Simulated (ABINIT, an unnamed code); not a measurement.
**ZrS2 (P-3m1): zone-centre phonons**

Wanted: the vibrations of ZrS2 (P-3m1) at Γ, by two programs.

Method: DFT LDA, scalar-relativistic, plane waves, PseudoDojo norm-conserving pseudopotentials, in ABINIT 10.8.3.

Most raw output is cut from this account.

### Step 1. The structure

It takes space group P-3m1 (No. 164, trigonal). The conventional cell has a = 3.595 Å, b = 3.595 Å, c = 5.653 Å, α = 90.00°, β = 90.00°, γ = 120.00°. Zr has 6 S at 2.53 Å nearest. Nearest to S lie 3 Zr at 2.53 Å. Farther neighbours and most contacts between anions are not listed.

Coordinates:

```cif
data_structure
_symmetry_space_group_name_H-M 'P-3m1'
_symmetry_Int_Tables_number 164
_cell_length_a 3.5949
_cell_length_b 3.5949
_cell_length_c 5.6531
_cell_angle_alpha 90.000
_cell_angle_beta 90.000
_cell_angle_gamma 120.000
_cell_volume 63.27
loop_
_atom_site_label
_atom_site_type_symbol
_atom_site_symmetry_multiplicity
_atom_site_Wyckoff_symbol
_atom_site_fract_x
_atom_site_fract_y
_atom_site_fract_z
_atom_site_occupancy
Zr1 Zr 1 a 0.00000 0.00000 0.00000 1
S1 S 2 d 0.66667 0.33333 0.74302 1
```

### Step 2. Relaxation

The harmonic expansion needs vanishing forces, and a free crystal bears no stress, so cell and atoms are brought to rest. Stress is more sensitive to the basis than forces are: the last 3 Ha under the cutoff are smoothed with ecutsm, and the cutoff is raised above that of the later runs.

The starting cell comes from a relaxation made beforehand in the unnamed code (LDA, PseudoDojo NC).

Input file relax.abi:

```
# relaxation
ionmov 2
optcell 2
dilatmx 1.08
ntime 40
tolmxf 1.0d-05
tolvrs 1.0d-14
prtwf 0
prtden 0
chksymtnons 0

# basis, mesh and filling
ecut 36.0
ecutsm 3.0
ngkpt 12 12 6
nshiftk 1
shiftk 0.0 0.0 0.0
istwfk *1
occopt 1
nband 12
nstep 100
diemac 9.0
prtebands 0
prtgsr 0
useylm 1

# cell and atoms
acell 6.793323238 6.793323238 10.68277723
rprim 
    1.0 0.0 0.0
    -0.5 0.8660254038 0.0
    0.0 0.0 1.0
ntypat 2
znucl 40 16
natom 3
typat 1 2 2
xred 
    0.0 0.0 0.0
    2/3 1/3 0.7430245816
    1/3 2/3 0.2569754184
pp_dirpath "./pseudo"
pseudos "Zr.upf, S.upf"
```

Started as:

```sh
$ OMP_NUM_THREADS=1 mpirun -n 4 abinit relax.abi > relax.log
```

Little changed from the start: no atom moved by 0.005 Å and no cell edge by 0.1 %.

This step gave:

* volume per atom: 21.09 Å³
* pressure: -0.001762 GPa

### Step 3. Ground state

First-order wavefunctions inherit every error of the ground state, hence the very tight tolvrs. The mesh is shifted off Γ, since shifted meshes converge sums over the zone faster.

Input file gs.abi:

```
# ground state
tolvrs 1.0d-16
prtden 1
prtwf 1

# basis, mesh and filling
ecut 29.0
ngkpt 12 12 6
nshiftk 1
shiftk 0.0 0.0 0.5
istwfk *1
occopt 1
nband 12
nstep 100
diemac 9.0
prtebands 0
prtgsr 0
useylm 1

# cell and atoms
acell 6.794386606 6.794386606 10.68182653
rprim 
    1.0 0.0 0.0
    -0.5 0.8660254038 0.0
    0.0 0.0 1.0
ntypat 2
znucl 40 16
natom 3
typat 1 2 2
xred 
    0.0 0.0 0.0
    2/3 1/3 0.7430502583
    1/3 2/3 0.2569497417
pp_dirpath "./pseudo"
pseudos "Zr.upf, S.upf"
```

Started as:

```sh
$ OMP_NUM_THREADS=1 mpirun -n 4 abinit gs.abi > gs.log
```

Numbers from this step:

- pressure: -0.1761 GPa

The cell stands at -0.18 GPa: the relaxation ran with a smoothed and higher cutoff and on another k mesh.

### Step 4. Empty bands

Empty bands on the ground state's density check that the gap assumed so far is there in this cell.

Input file gap.abi:

```
# empty bands on the ground state's density
iscf -2
getden_filepath "gso_DEN"
tolwfr 1.0d-12
nbdbuf 2
prtwf 0

# basis, mesh and filling
ecut 29.0
ngkpt 12 12 6
nshiftk 1
shiftk 0.0 0.0 0.0
istwfk *1
occopt 1
nband 16
nstep 100
diemac 9.0
prtebands 0
prtgsr 0
useylm 1

# cell and atoms
acell 6.794386606 6.794386606 10.68182653
rprim 
    1.0 0.0 0.0
    -0.5 0.8660254038 0.0
    0.0 0.0 1.0
ntypat 2
znucl 40 16
natom 3
typat 1 2 2
xred 
    0.0 0.0 0.0
    2/3 1/3 0.7430502583
    1/3 2/3 0.2569497417
pp_dirpath "./pseudo"
pseudos "Zr.upf, S.upf"
```

Started as:

```sh
$ OMP_NUM_THREADS=1 mpirun -n 4 abinit gap.abi > gap.log
```

Read from the output:

| Property | Result |
| --- | --- |
| gap on the k-mesh | 0.4596 eV |

In this cell the gap on the mesh is 0.46 eV, indirect (smallest direct 1.3 eV), so fixed occupations hold.

### Step 5. Zone-centre response

The derivative of the wavefunctions by k comes first, since the response to a field is built on it; then the field and the displacements that symmetry doesn't supply are solved at q = 0.

It reads the wavefunctions written in step 3.

Input file dfpt_gamma.abi:

```
ndtset 2

# common to the responses
getwfk_filepath "gso_WFK"
kptopt 2
nqpt 1
qpt 0.0 0.0 0.0
asr 0
chneut 0

# d/dk
rfelfd1 2
rfdir1 1 1 1
iscf1 -3
tolwfr1 1.0d-20

# displacements, field
rfphon2 1
rfatpol2 1 3
rfdir2 1 1 1
rfelfd2 3
getddk2 1
tolvrs2 1.0d-10
prtwf2 0

# basis, mesh and filling
ecut 29.0
ngkpt 12 12 6
nshiftk 1
shiftk 0.0 0.0 0.5
istwfk *1
occopt 1
nband 12
nstep 100
diemac 9.0
prtebands 0
prtgsr 0
useylm 1

# cell and atoms
acell 6.794386606 6.794386606 10.68182653
rprim 
    1.0 0.0 0.0
    -0.5 0.8660254038 0.0
    0.0 0.0 1.0
ntypat 2
znucl 40 16
natom 3
typat 1 2 2
xred 
    0.0 0.0 0.0
    2/3 1/3 0.7430502583
    1/3 2/3 0.2569497417
pp_dirpath "./pseudo"
pseudos "Zr.upf, S.upf"
```

Started as:

```sh
$ OMP_NUM_THREADS=1 mpirun -n 4 abinit dfpt_gamma.abi > dfpt_gamma.log
```

Numbers from this step:

| Item | Value |
| --- | --- |
| miss of the charge sum rule | 0.01580 e |
| largest acoustic frequency at the zone centre before the sum rule | 0.35 cm⁻¹ |
| highest optical zone-centre mode (no LO-TO term) | 326.3 cm⁻¹ |
| lowest optical zone-centre mode | 165.4 cm⁻¹ |
| mean high-frequency dielectric constant | 11.42 |
| largest Born charge in size (third of the trace) | 5.470 e |

Born charge (rows field, columns displacement), before the sum rule (e), principal values of the symmetric part by kind of site:

```tsv
atom	atoms with these values	low	middle	high	mean
Zr1	1	2.22	7.09	7.09	5.47
S2	2	-3.55	-3.55	-1.11	-2.74
```

In full for Zr1:

```
7.09 0.00 0.00
0.00 7.09 0.00
0.00 0.00 2.22
```

High-frequency dielectric tensor:

```
13.39  0.00  0.00
 0.00 13.39  0.00
 0.00  0.00  7.48
```

The acoustic modes at Γ come out as far as 0.3 cm⁻¹ from zero, where they should vanish, a small numerical error; the Born charges miss their sum rule by 0.016 e, which is good.

### Step 6. Modes with the sum rule

anaddb reads the merged derivatives, imposes the acoustic sum rule and charge neutrality, and adds the LO-TO term along chosen directions.

Input file anaddb.abi:

```
ddb_filepath "gamma_DDB"
output_file "anaddb.abo"
outdata_prefix "anaddb"
asr 1
chneut 1
enunit 2
eivec 1
nph1l 1
qph1l 0.0 0.0 0.0 1.0
dieflag 1
nph2l 3
qph2l 
    1.0 0.0 0.0 0.0
    0.0 0.0 1.0 0.0
    1.0 1.0 1.0 0.0
```

Input file mrgddb.in:

```
gamma_DDB
merged
2
dfpt_gammao_DS2_DDB
gso_DDB
```

Started as:

```sh
$ mrgddb < mrgddb.in > mrgddb.log
$ OMP_NUM_THREADS=1 anaddb anaddb.abi > anaddb.log
```

This step gave:

```yaml
mean_static_dielectric_constant: 37.11
highest_mode_moved_by_the_lo_to_term: 346.6 cm⁻¹
```

No LO-TO term; unit eigenvectors of the mass-weighted matrix, from anaddb's displacements. The modes at Γ (shares of kinetic energy by element, %):

```tsv
mode	frequency (cm⁻¹)	Zr %	S %
1	0.0	59	41
2	0.0	59	41
3	0.0	59	41
4	165.4	41	59
5	165.4	41	59
6	255.3	0	100
7	255.3	0	100
8	320.9	0	100
9	326.3	41	59
```

Displacements in mode 4 (165.4 cm⁻¹), the largest set to 1:
```
Zr1  0.00 -0.70  0.00
S2   0.00  1.00  0.00
S3   0.00  1.00  0.00
```

Displacements in mode 8 (320.9 cm⁻¹), the largest set to 1:
```
Zr1  0.00  0.00  0.00
S2   0.00  0.00  1.00
S3   0.00  0.00 -1.00
```

Static dielectric tensor (ions relaxed, fixed cell):

```
51.44  0.00  0.00
 0.00 51.44  0.00
 0.00  0.00  8.44
```

The rule moves no optical mode by more than 0.1 cm⁻¹.

### Step 7. Sum rules set otherwise (asr 0)

Without the rule the raw error of the acoustic modes shows.

Changes to anaddb.abi since step 6:

```diff
@@ -3,4 +3,4 @@
 outdata_prefix "anaddb"
-asr 1
-chneut 1
+asr 0
+chneut 0
 enunit 2
```

mrgddb.in is that of step 6.

Read from the output:

* mean static dielectric constant: 37.13

Zone-centre frequencies as printed; negative means imaginary. Modes:

```tsv
mode	frequency (cm⁻¹)
1	0.27
2	0.27
3	0.35
4	165.4
5	165.4
6	255.3
7	255.3
8	320.9
9	326.3
```

### Step 8. Cross-check with the unnamed code

The same cell, potentials and cutoff go through another code, on another k mesh. Its k mesh is centred on Γ.

This step: DFT LDA, scalar-relativistic, plane waves, PseudoDojo norm-conserving pseudopotentials (unnamed code).

Input file input.yaml:

```yaml
crystal:
  lattice:
    - [3.5954345537, 0.0, 0.0]
    - [-1.7977172769, 3.1137376612, 0.0]
    - [0.0, 0.0, 5.6525791705]
  atoms:
    - { symbol: Zr, position: [0.0, 0.0, 0.0] }
    - { symbol: S, position: [0.6666666667, 0.3333333333, 0.7430502583] }
    - { symbol: S, position: [0.3333333333, 0.6666666667, 0.2569497417] }
kpoints:
  mp_grid: { grid: [12, 12, 6] }
hamiltonian:
  xc: lda
  pseudopotentials: { kind: nc, accuracy: standard }
scf:
  occupations: { method: fixed }
output:
  eigenvalues: true
basis:
  ecutwfc: 789.13
phonons:
  method: dfpt
  dielectric: true
  rigid_motions: translations
```

Started as:

```sh
$ dft run input.yaml --threads 4 --pin off --max-ram 16384MiB --backend cpu --events-out ev --progress --plain --runs-dir out
```

Elapsed: 2.2 min, on 4 threads; peak memory 2.5 GiB.

Numbers from this step:

```yaml
gap_on_the_k_mesh: 0.4595 eV
sum_rule_residual_before_enforcement: 2.01e-4 eV/Å²
miss_of_the_charge_sum_rule: 0.006167 e
estimated_error_of_the_dielectric_tensor: 0.06424
estimated_error_of_the_born_charges: 0.06821 e
mean_high_frequency_dielectric_constant: 11.28
largest_born_charge_in_size_third_of_the_trace: 5.440 e
mean_static_dielectric_constant: 36.61
highest_mode_moved_by_the_lo_to_term: 346.5 cm⁻¹
```

Transverse modes. Lines of the infrared spectrum (strongest = 100):

```tsv
position (cm⁻¹)	label	IR intensity ((D/Å)²/amu), degenerate modes summed, relative
165	Eu	100
255	Eg	0.0
321	A1g	0.0
326	A2u	5.0
```

The log warns that the force constants on this k mesh are to be taken as unconverged.

### Step 9. Side by side: ABINIT PseudoDojo and the unnamed code, PseudoDojo

Numbers from this step:

* root-mean-square difference: 0.03 cm⁻¹
* largest difference: 0.05 cm⁻¹

Frequencies side by side, by row:

```tsv
q (reciprocal lattice)	mode	ABINIT PseudoDojo (cm⁻¹)	unnamed code, PseudoDojo (cm⁻¹)
0 0 0	1	0	0
0 0 0	2	0	0
0 0 0	3	0	0
0 0 0	4	165.4	165.4
0 0 0	5	165.4	165.4
0 0 0	6	255.3	255.3
0 0 0	7	255.3	255.3
0 0 0	8	320.9	321
0 0 0	9	326.3	326.3
```

The two runs side by side. Further quantities:

```tsv
quantity	ABINIT PseudoDojo	unnamed code, PseudoDojo
mean ε∞	11.42	11.28
largest Born charge in size (e; the first before, the second after the charge sum rule)	5.47	5.44
```

At the zone centre the largest difference (acoustic modes at Γ apart) is 0.02 % of the highest mode.

### Step 10. Outcome

```json
{
 "space group after relaxation": "P-3m1",
 "volume per atom": "21.1 Å³",
 "highest optical zone-centre mode (no LO-TO term)": "326.3 cm⁻¹",
 "lowest optical zone-centre mode": "165.4 cm⁻¹",
 "highest mode moved by the LO-TO term": "346.6 cm⁻¹",
 "mean high-frequency dielectric constant": "11.4",
 "largest Born charge in size (third of the trace)": "5.47 e",
 "mean static dielectric constant": "37.1",
 "imaginary optical modes at the zone centre (no q mesh in this session)": "none",
 "largest difference from the unnamed code, PseudoDojo": "0.05 cm⁻¹"
}
```

At the LDA level the optical modes of ZrS2 (P-3m1) at the zone centre (no LO-TO term) run from 165 to 326 cm⁻¹. Along the directions run, the highest mode that the macroscopic field moves lies at 347 cm⁻¹. Lattice motion raises the mean dielectric constant from 11.42 to 37.11. The Born charge of S is -2.740 e against a formal charge of -2: displacements drive charge along the bonds, a mark of mixed ionic and covalent bonding and of large LO-TO splittings. ABINIT PseudoDojo and the unnamed code, PseudoDojo agree to 0.05 cm⁻¹ (0.02 % of the highest mode compared) on all solved modes but the acoustic ones at Γ, without the LO-TO term. These are harmonic frequencies at zero temperature: anharmonic shifts and linewidths and thermal expansion are left out. The unnamed code warns that the cutoff lies 17 % under the one recommended for these files; agreement at one cutoff is not convergence. The unnamed code's log warns that force constants on this k mesh are to be taken as unconverged. The structure comes from a database by way of an earlier relaxation and need not be the phase that is stable at ambient conditions.

[Host names and launcher messages were left out of these logs when they were recorded.]

[Logs are printed without paths, hosts, clocks, repeated set-up lines and the standing remarks that a program may print on its own settings, such as how far it seeks lower states.]

[Hosts, paths, dates, database ids (printed as entryN), source tags and the programs' standing remarks are cut or masked in the printed files.]
